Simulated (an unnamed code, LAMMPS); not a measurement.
**What do other settings change for liquid K(F,Br) at 1100 K (94 atoms)?**

Density of this cell: 2.01 g/cm³. The cell holds 94 atoms: 47 K, 18 F and 29 Br. Its edges and angles: a = 15.488 Å, b = 15.488 Å, c = 15.488 Å, α = 90.0°, β = 90.0°, γ = 90.0°. 94 atoms (47 K, 18 F, 29 Br) placed at random at 2.01 g/cm³, melted at 1800 K for 10 ps at fixed volume with the Lennard-Jones and Coulomb ion parameters for SPC/E (Joung and Cheatham, J. Phys. Chem. B 112, 9020 (2008)), full charges. Snapshot at the end of a hold of 20 ps at 1100 K and fixed volume.

Geometry: as built.

Reference run: Kohn-Sham DFT, PBE, PAW (set soft_2), plane waves (unnamed code), cutoff 420 eV, Γ point, fixed occupations.

- r.m.s. force component: 0.2977 eV/Å
- pressure: -0.4399 GPa
- gap (highest filled to lowest empty level): 2.627 eV
- SCF cycles: 10
- time: 82 s on 8 threads of Arm Neoverse N1, shared host

**Question.** The same geometry is run again with each of these changes. How far do the results move, and how long does each run take?
- r2SCAN+rVV10 (500 eV)
- spin polarised
- support functions medium
- cutoff 500 eV
- cutoff 200 eV
- functional LDA

Each row is set against the plane-wave reference (Kohn-Sham DFT, PBE, PAW (set soft_2), plane waves; r.m.s. force component 0.298 eV/Å). Energies are set beside the reference only for runs with its functional, potentials and electron count. The program adds a Pulay correction for the finite basis to its stress, so pressure follows the cutoff otherwise than in a code without one. Times are for 8 threads of Arm Neoverse N1, shared host. The reference's time includes grids, which some other runs skip.

```
                     run  Δ force, r.m.s. (meV/Å)  share of r.m.s. force (%)  Δ energy (meV/atom)  Δ pressure (GPa)  Δ gap (eV)  cycles     time  host memory (GiB)
               reference                        -                          -                    -                 -           -      10     82 s                4.7
   r2SCAN+rVV10 (500 eV)                     30.3                       10.2                    -            -0.816       0.429      10  6.3 min                 12
        spin polarised §                    0.006                      0.002                    0                 0           0      19  1.8 min                5.5
support functions medium                    0.285                     0.0959                -1.66            0.0012     -0.0011      21    7 min                8.1
           cutoff 500 eV                    0.084                     0.0282                -1.07            4.0e-4      1.0e-4      10     91 s                6.0
           cutoff 200 eV                     48.0                       16.1                 2773            0.0105      0.0071      11     29 s                1.8
          functional LDA                     86.6                       29.1                    -             -1.67      -0.250      10     66 s                4.3
```

§ No starting moments were typed, so this run doesn't test for magnetism.

Among the changes of functional, dispersion, potentials or spin set against this reference that can be judged, functional LDA moves the forces most, by 87 meV/Å r.m.s. (29 %). Left aside, for changing more than the model or being in doubt: spin polarised (0.006 meV/Å). Among numerical settings the force difference runs from 0.084 meV/Å (cutoff 500 eV) to 48 meV/Å (cutoff 200 eV). At 94 atoms the run with support functions medium takes roughly 5.2 times the time of plane waves (whose run also made extra analyses, so the like-for-like ratio is larger), in 21 SCF cycles against 10. In energy the support functions at preset levels lie below plane waves at 420 eV. Their grid holds more waves than that cutoff, so part of the difference is likely the reference's own basis error. 

[Logs are printed without paths, hosts, clocks, repeated set-up lines and the standing remarks that a program may print on its own settings, such as how far it seeks lower states.]

[Hosts, paths, dates, database ids (printed as entryN), source tags and the programs' standing remarks are cut or masked in the printed files.]
